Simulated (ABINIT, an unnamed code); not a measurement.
# W (Tungsten): phonons and their coupling to the electrons, part 3 of 6

Aim: phonons of metallic W (Tungsten) and how strongly they couple to the electrons.

ABINIT 10.8.3; DFT PBE, scalar-relativistic, plane waves, PseudoDojo norm-conserving pseudopotentials.

So far. Step 3 (Relaxing the cell and atoms): The volume changes by +1.8 % in this run and stands +1.8 % from the first cell. Step 4 (Self-consistent run for the response): The cell stands at -0.23 GPa: the relaxation ran with a smoothed and higher cutoff, and the difference is a stress of the finite basis. The relaxed cell has a = 3.184 Å (conventional setting).

## Step 7: Dispersion

anaddb transforms the dynamical matrices to force constants and back along the path; points of the mesh come back as solved, but for the sum rule and, in polar crystals, the LO-TO term at Γ; the rest is interpolation.

Contents of anaddb.abi:

```
ddb_filepath "all_DDB"
output_file "anaddb.abo"
outdata_prefix "anaddb"
ifcflag 1
ngqpt 4 4 4
nqshft 1
q1shft 0.0 0.0 0.0
asr 1
chneut 0
dipdip 0
dipquad 0
quadquad 0
enunit 0
eivec 0
nph1l 62
qph1l 
    0.0 0.0 0.0 1.0
    0.05 -0.05 0.05 1.0
    0.1 -0.1 0.1 1.0
    0.15 -0.15 0.15 1.0
    0.2 -0.2 0.2 1.0
    0.25 -0.25 0.25 1.0
    0.3 -0.3 0.3 1.0
    0.35 -0.35 0.35 1.0
    0.4 -0.4 0.4 1.0
    0.45 -0.45 0.45 1.0
    0.5 -0.5 0.5 1.0
    0.45 -0.45 0.5 1.0
    0.4 -0.4 0.5 1.0
    0.35 -0.35 0.5 1.0
    0.3 -0.3 0.5 1.0
    0.25 -0.25 0.5 1.0
    0.2 -0.2 0.5 1.0
    0.15 -0.15 0.5 1.0
    0.1 -0.1 0.5 1.0
    0.05 -0.05 0.5 1.0
    0.0 0.0 0.5 1.0
    0.0 0.0 0.45 1.0
    0.0 0.0 0.4 1.0
    0.0 0.0 0.35 1.0
    0.0 0.0 0.3 1.0
    0.0 0.0 0.25 1.0
    0.0 0.0 0.2 1.0
    0.0 0.0 0.15 1.0
    0.0 0.0 0.1 1.0
    0.0 0.0 0.05 1.0
    0.0 0.0 0.0 1.0
    0.025 0.025 0.025 1.0
    0.05 0.05 0.05 1.0
    0.075 0.075 0.075 1.0
    0.1 0.1 0.1 1.0
    0.125 0.125 0.125 1.0
    0.15 0.15 0.15 1.0
    0.175 0.175 0.175 1.0
    0.2 0.2 0.2 1.0
    0.225 0.225 0.225 1.0
    0.25 0.25 0.25 1.0
    0.275 0.175 0.275 1.0
    0.3 0.1 0.3 1.0
    0.325 0.025 0.325 1.0
    0.35 -0.05 0.35 1.0
    0.375 -0.125 0.375 1.0
    0.4 -0.2 0.4 1.0
    0.425 -0.275 0.425 1.0
    0.45 -0.35 0.45 1.0
    0.475 -0.425 0.475 1.0
    0.5 -0.5 0.5 1.0
    0.25 0.25 0.25 1.0
    0.225 0.225 0.275 1.0
    0.2 0.2 0.3 1.0
    0.175 0.175 0.325 1.0
    0.15 0.15 0.35 1.0
    0.125 0.125 0.375 1.0
    0.1 0.1 0.4 1.0
    0.075 0.075 0.425 1.0
    0.05 0.05 0.45 1.0
    0.025 0.025 0.475 1.0
    0.0 0.0 0.5 1.0
```

Contents of mrgddb.in:

```
all_DDB
merged
8
dfpt_gammao_DDB
dfpt_qo_DS1_DDB
dfpt_qo_DS2_DDB
dfpt_qo_DS3_DDB
dfpt_qo_DS4_DDB
dfpt_qo_DS5_DDB
dfpt_qo_DS6_DDB
dfpt_qo_DS7_DDB
```

The run is started by

```bash
$ mrgddb < mrgddb.in > mrgddb.log
$ OMP_NUM_THREADS=1 anaddb anaddb.abi > anaddb.log
```

Numbers of over 12 decimals in the logs are rounded to 6 here.

anaddb.abo, the main output file:

```text
[banners, grids, parts of the stress and lines that vanish by symmetry left out]
-outvars_anaddb: echo values of input variables ----------------------

 Flags :
[...]
Phonon wavevector (reduced coordinates) :  0.00000  0.00000  0.00000
 Phonon energies in Hartree :
[...]
Phonon frequencies in cm-1    :
-  0.000000E+00  0.000000E+00  0.000000E+00
[...]
Phonon wavevector (reduced coordinates) :  0.05000 -0.05000  0.05000
 Phonon energies in Hartree :
[...]
Phonon frequencies in cm-1    :
-  3.163804E+01  3.163804E+01  4.989617E+01
[...]
Phonon wavevector (reduced coordinates) :  0.10000 -0.10000  0.10000
 Phonon energies in Hartree :
[...]
Phonon frequencies in cm-1    :
-  6.203642E+01  6.203642E+01  9.666786E+01
[...]
Phonon wavevector (reduced coordinates) :  0.15000 -0.15000  0.15000
 Phonon energies in Hartree :
[...]
Phonon frequencies in cm-1    :
-  8.962644E+01  8.962644E+01  1.378112E+02
  Phonon wavevector (reduced coordinates) :  0.20000 -0.20000  0.20000
 Phonon energies in Hartree :
[...]
Phonon frequencies in cm-1    :
-  1.128509E+02  1.128509E+02  1.713617E+02
  Phonon wavevector (reduced coordinates) :  0.25000 -0.25000  0.25000
 Phonon energies in Hartree :
[...]
Phonon frequencies in cm-1    :
-  1.310371E+02  1.310371E+02  1.952992E+02
  Phonon wavevector (reduced coordinates) :  0.30000 -0.30000  0.30000
 Phonon energies in Hartree :
[...]
Phonon frequencies in cm-1    :
-  1.449356E+02  1.449356E+02  2.074677E+02
  Phonon wavevector (reduced coordinates) :  0.35000 -0.35000  0.35000
 Phonon energies in Hartree :
[...]
Phonon frequencies in cm-1    :
-  1.561109E+02  1.561109E+02  2.068133E+02
  Phonon wavevector (reduced coordinates) :  0.40000 -0.40000  0.40000
 Phonon energies in Hartree :
[...]
Phonon frequencies in cm-1    :
-  1.654248E+02  1.654248E+02  1.956234E+02
  Phonon wavevector (reduced coordinates) :  0.45000 -0.45000  0.45000
 Phonon energies in Hartree :
[...]
Phonon frequencies in cm-1    :
-  1.721226E+02  1.721226E+02  1.813055E+02
  Phonon wavevector (reduced coordinates) :  0.50000 -0.50000  0.50000
 Phonon energies in Hartree :
[...]
Phonon frequencies in cm-1    :
-  1.746188E+02  1.746188E+02  1.746188E+02
  Phonon wavevector (reduced coordinates) :  0.45000 -0.45000  0.50000
 Phonon energies in Hartree :
[...]
Phonon frequencies in cm-1    :
-  1.733516E+02  1.754482E+02  1.760734E+02
  Phonon wavevector (reduced coordinates) :  0.40000 -0.40000  0.50000
 Phonon energies in Hartree :
[...]
Phonon frequencies in cm-1    :
-  1.697656E+02  1.774301E+02  1.801535E+02
  Phonon wavevector (reduced coordinates) :  0.35000 -0.35000  0.50000
 Phonon energies in Hartree :
[...]
Phonon frequencies in cm-1    :
-  1.644300E+02  1.792861E+02  1.861088E+02
[...]
Phonon wavevector (reduced coordinates) :  0.17500  0.17500  0.32500
 Phonon energies in Hartree :
[...]
Phonon frequencies in cm-1    :
-  1.663868E+02  1.706175E+02  1.882660E+02
  Phonon wavevector (reduced coordinates) :  0.15000  0.15000  0.35000
 Phonon energies in Hartree :
[...]
Phonon frequencies in cm-1    :
-  1.626772E+02  1.658349E+02  1.933901E+02
  Phonon wavevector (reduced coordinates) :  0.12500  0.12500  0.37500
 Phonon energies in Hartree :
[...]
Phonon frequencies in cm-1    :
-  1.587368E+02  1.595237E+02  1.988454E+02
  Phonon wavevector (reduced coordinates) :  0.10000  0.10000  0.40000
 Phonon energies in Hartree :
[...]
Phonon frequencies in cm-1    :
-  1.520227E+02  1.547665E+02  2.042524E+02
  Phonon wavevector (reduced coordinates) :  0.07500  0.07500  0.42500
 Phonon energies in Hartree :
[...]
Phonon frequencies in cm-1    :
-  1.440815E+02  1.510837E+02  2.091450E+02
  Phonon wavevector (reduced coordinates) :  0.05000  0.05000  0.45000
 Phonon energies in Hartree :
[...]
Phonon frequencies in cm-1    :
-  1.368545E+02  1.480668E+02  2.130516E+02
  Phonon wavevector (reduced coordinates) :  0.02500  0.02500  0.47500
 Phonon energies in Hartree :
[...]
Phonon frequencies in cm-1    :
-  1.317156E+02  1.460791E+02  2.155733E+02
  Phonon wavevector (reduced coordinates) :  0.00000  0.00000  0.50000
 Phonon energies in Hartree :
[...]
Phonon frequencies in cm-1    :
-  1.298444E+02  1.453844E+02  2.164447E+02
-
```

Numbers from this step:

```yaml
lowest_frequency_on_the_path: 0 cm⁻¹
```

Anaddb. Phonon branches along the path, in cm⁻¹:

```
    point  branch 1  branch 2  branch 3
        Γ         0         0         0
  halfway       131       131       195
        H       175       175       175
  halfway       151       177       200
        N       130       145       216
  halfway        98        99       160
        Γ         0         0         0
  halfway       127       127       167
        P       176       176       176
  halfway       162       187       187
        H       175       175       175
jump to P       176       176       176
  halfway       159       160       199
        N       130       145       216
```

The phonon branches as a text plot (rows in cm⁻¹):

```
    212 |       *          *****                               **
    203 |        *       **                                   *
    194 |     **  *     *       *                            *
    185 |          *   *                     ***  ******    *
    176 |    *     ********                 *  ***     *****
    167 |         *   **                   *  *  *    *     **
    158 |        *      *  *     *           *    ****        *
    149 |       *        ** **            * *                 ***
    140 |   *                 **                               *
    131 |     **           **** * *        *                    *
    122 |                      **        *
    113 |    *
    104 |                          *      *
     95 |  *                     *
     86 |   *                     *     *
     77 |                         *      *
     68 |                          **
     59 |  *                       *
     50 | *                             *
     41 |                           ** *
     32 | *
     23 |                            * *
     14 |
      5 |*                            *
         Γ           H       N        Γ         P        H|P    N
```

All branches are real along the path.

## Step 8: Density of states

Sums over the zone need many more wavevectors than were solved, so the interpolation is sampled on a dense mesh.

Contents of anaddb.abi:

```
ddb_filepath "all_DDB"
output_file "anaddb.abo"
outdata_prefix "anaddb"
ifcflag 1
ngqpt 4 4 4
nqshft 1
q1shft 0.0 0.0 0.0
asr 1
chneut 0
dipdip 0
dipquad 0
quadquad 0
prtdos 2
ng2qpt 20 20 20
dosdeltae 4.5563e-06
ntemper 11
temperinc 100.0
tempermin 0.0
```

The run is started by

```bash
$ OMP_NUM_THREADS=1 anaddb anaddb.abi > anaddb.log
```

anaddb.abo, the main output file:

```text
[banners, grids, parts of the stress and lines that vanish by symmetry left out]
-outvars_anaddb: echo values of input variables ----------------------

 Flags :
     ifcflag         1
 Miscellaneous information :
         asr         1
      chneut         0
 Interatomic Force Constants Inputs :
      dipdip         0
     dipquad         0
    quadquad         0
      ifcana         0
      ifcout         0
 Description of grid 1 :
        brav         1
       ngqpt         4         4         4
      nqshft         1
      q1shft
                     0.00000000E+00  0.00000000E+00  0.00000000E+00
 Phonon DOS information :
   dosdeltae  4.55630000E-06
    dossmear  4.55633525E-06
 Description of grid 2 (Fourier interp. or BZ sampling):
      ng2qpt        20        20        20
      ngrids         4
      q2shft         0.00000000E+00  0.00000000E+00  0.00000000E+00

================================================================================

 read the DDB information and perform some checks

  ==== Info on the Cryst% object ====
 Real(R)+Recip(G) space primitive vectors, cartesian coordinates (Bohr,Bohr^-1):
 R(1)= -3.0080651  3.0080651  3.0080651  G(1)=  0.0000000  0.1662198  0.1662198
 R(2)=  3.0080651 -3.0080651  3.0080651  G(2)=  0.1662198  0.0000000  0.1662198
 R(3)=  3.0080651  3.0080651 -3.0080651  G(3)=  0.1662198  0.1662198  0.0000000
 Unit cell volume ucvol=  1.0887338E+02 bohr^3
 Angles (23,13,12)=  1.09471221E+02  1.09471221E+02  1.09471221E+02 degrees
 Time-reversal symmetry is present
 Reduced atomic positions [iatom, xred, symbol]:
    1)    0.0000000  0.0000000  0.0000000   W

 DDB file with 8 blocks has been read.

================================================================================

 Calculation of the interatomic forces

       Homogeneous q point set in the B.Z.
 Grid q points  :       64
  1)   0.00000000E+00  0.00000000E+00  0.00000000E+00
  2)   2.50000000E-01  0.00000000E+00  0.00000000E+00
  3)   5.00000000E-01  0.00000000E+00  0.00000000E+00
  4)  -2.50000000E-01  0.00000000E+00  0.00000000E+00
  5)   0.00000000E+00  2.50000000E-01  0.00000000E+00
  6)   2.50000000E-01  2.50000000E-01  0.00000000E+00
  7)   5.00000000E-01  2.50000000E-01  0.00000000E+00
  8)  -2.50000000E-01  2.50000000E-01  0.00000000E+00
  9)   0.00000000E+00  5.00000000E-01  0.00000000E+00
 10)   2.50000000E-01  5.00000000E-01  0.00000000E+00
 11)   5.00000000E-01  5.00000000E-01  0.00000000E+00
 12)  -2.50000000E-01  5.00000000E-01  0.00000000E+00
 13)   0.00000000E+00 -2.50000000E-01  0.00000000E+00
 14)   2.50000000E-01 -2.50000000E-01  0.00000000E+00
[...]
58)   2.50000000E-01  5.00000000E-01 -2.50000000E-01
 59)   5.00000000E-01  5.00000000E-01 -2.50000000E-01
 60)  -2.50000000E-01  5.00000000E-01 -2.50000000E-01
 61)   0.00000000E+00 -2.50000000E-01 -2.50000000E-01
 62)   2.50000000E-01 -2.50000000E-01 -2.50000000E-01
 63)   5.00000000E-01 -2.50000000E-01 -2.50000000E-01
 64)  -2.50000000E-01 -2.50000000E-01 -2.50000000E-01

 The interatomic forces have been obtained

================================================================================

 Calculation of phonon density of states

 Average speed of sound partial sums:     0.1519805713E-02 (at units)
-                                   =           3.3249 [km/s]

 Debye frequency from partial sums:     0.1240598261E-02 (Ha)
-                                 =     0.8162744430E+01 (THz)
-Debye temperature from partial sums:     0.3917499466E+03 (K)

 Average speed of sound:     0.1622700183E-02 (at units)
-                      =           3.5500 [km/s]

 Debye frequency from DOS:     0.1324589721E-02 (Ha)
-                        =     0.8715381690E+01 (THz)
-Debye temperature from DOS:     0.4182723521E+03 (K)

-
```

This step gave:

* share of modes beyond 3i cm⁻¹ on the dense interpolated mesh: 0
* zero-point energy per atom: 29.15 meV
* heat capacity at 300 K: 23.75 J/(mol atoms K)
* vibrational entropy at 300 K: 33.41 J/(mol atoms K)

Tetrahedra. Phonon density of states against wavenumber; read off at these points:

wavenumber (cm⁻¹), phonon density of states (1/cm⁻¹/cell) and a bar:
```
      0.0     0.0000 
      5.0     0.0000 
     10.0     0.0000 
     15.0     0.0001 
     20.0     0.0001 
     25.0     0.0003 
     30.0     0.0004 
     35.0     0.0005 
     40.0     0.0008 #
     45.0     0.0010 #
     50.0     0.0012 #
     55.0     0.0015 #
     60.0     0.0018 #
     65.0     0.0022 ##
     70.0     0.0026 ##
     75.0     0.0031 ##
     80.0     0.0037 ###
     85.0     0.0043 ###
     90.0     0.0050 ###
     95.0     0.0058 ####
    100.0     0.0067 #####
    105.0     0.0080 ######
    110.0     0.0094 #######
    115.0     0.0112 ########
    120.0     0.0137 ##########
    125.0     0.0169 ############
    130.0     0.0242 #################
    135.0     0.0284 ####################
    140.0     0.0315 ######################
    145.0     0.0363 #########################
    150.0     0.0402 ############################
    155.0     0.0417 #############################
    157.0     0.0432 ##############################
    160.0     0.0362 #########################
    165.0     0.0319 ######################
    170.0     0.0285 ####################
    175.0     0.0278 ###################
    180.0     0.0138 ##########
    185.0     0.0172 ############
    190.0     0.0235 ################
    195.0     0.0301 #####################
    200.0     0.0350 ########################
    204.0     0.0400 ############################
    205.0     0.0380 ##########################
    210.0     0.0124 #########
    215.0     0.0043 ###
    220.0     0.0000
```

Harmonic thermodynamic functions per atom, summed over the density of states scaled to three modes an atom; melting is ignored. Thermodynamic functions:

```
T (K)  F_vib (meV/atom)  S (J/mol-atom/K)  C_V (J/mol-atom/K)
    0             29.15                 0                   0
   50             28.88             2.221                6.36
  100             25.73             10.22               16.55
  200               7.5             24.03               22.37
  300            -22.55             33.41               23.75
  400            -60.92             40.33               24.26
  500            -105.6             45.77               24.51
  600            -155.5             50.25               24.64
  700            -209.6             54.05               24.72
  800            -267.3             57.36               24.77
  900            -328.3             60.28               24.81
 1000            -392.2             62.89               24.83
```

At 300 K the heat capacity has reached 95 % of the Dulong-Petit value.

## Step 9: Levels on a dense mesh

The coupling is a sum over pairs of states at the Fermi level and needs a much denser mesh than the density does.

Contents of nscf.abi:

```
# bands on a dense mesh
iscf -2
getden_filepath "gso_DEN"
tolwfr 1.0d-16
nbdbuf 2
prtwf 1

# basis, mesh and filling
ecut 31.0
ngkpt 32 32 32
nshiftk 1
shiftk 0.0 0.0 0.0
istwfk *1
occopt 7
tsmear 0.01
nband 13
nstep 100
diemac 1000000.0
prtebands 0
prtgsr 0

# cell and atoms
acell 3*1.0 Angstrom
rprim 
    -1.59179952 1.59179952 1.59179952
    1.59179952 -1.59179952 1.59179952
    1.59179952 1.59179952 -1.59179952
ntypat 1
znucl 74
natom 1
typat 1
xred 
    0.0 0.0 0.0
pp_dirpath "./pseudo"
pseudos "W.upf"
```

The run is started by

```bash
$ OMP_NUM_THREADS=1 mpirun -n 16 abinit nscf.abi > nscf.log
```

nscf.abo, the main output file:

```text
[banners, grids, parts of the stress and lines that vanish by symmetry left out]
- input  file    -> nscf.abi
- output file    -> nscf.abo
- root for input  files -> nscfi
[...]
Symmetries : space group Im -3 m (#229); Bravais cI (body-center cubic)
[...]
mpw =         935          nfft =       27000          nkpt =         897
[...]
== DATASET  1 ==================================================================
[...]
cutoff_energies: {ecut:  31.0, pawecutdg:  -1.0, }
[...]
-outvars: echo values of variables after computation
            acell      1.8897261259E+00  1.8897261259E+00  1.8897261259E+00 Bohr
================================================================================
```

(Continued in part 4 of 6.)

[Host names and launcher messages were left out of these logs when they were recorded.]

[Logs are printed without paths, hosts, clocks, repeated set-up lines and the standing remarks that a program may print on its own settings, such as how far it seeks lower states.]

[Hosts, paths, dates, database ids (printed as entryN), source tags and the programs' standing remarks are cut or masked in the printed files.]
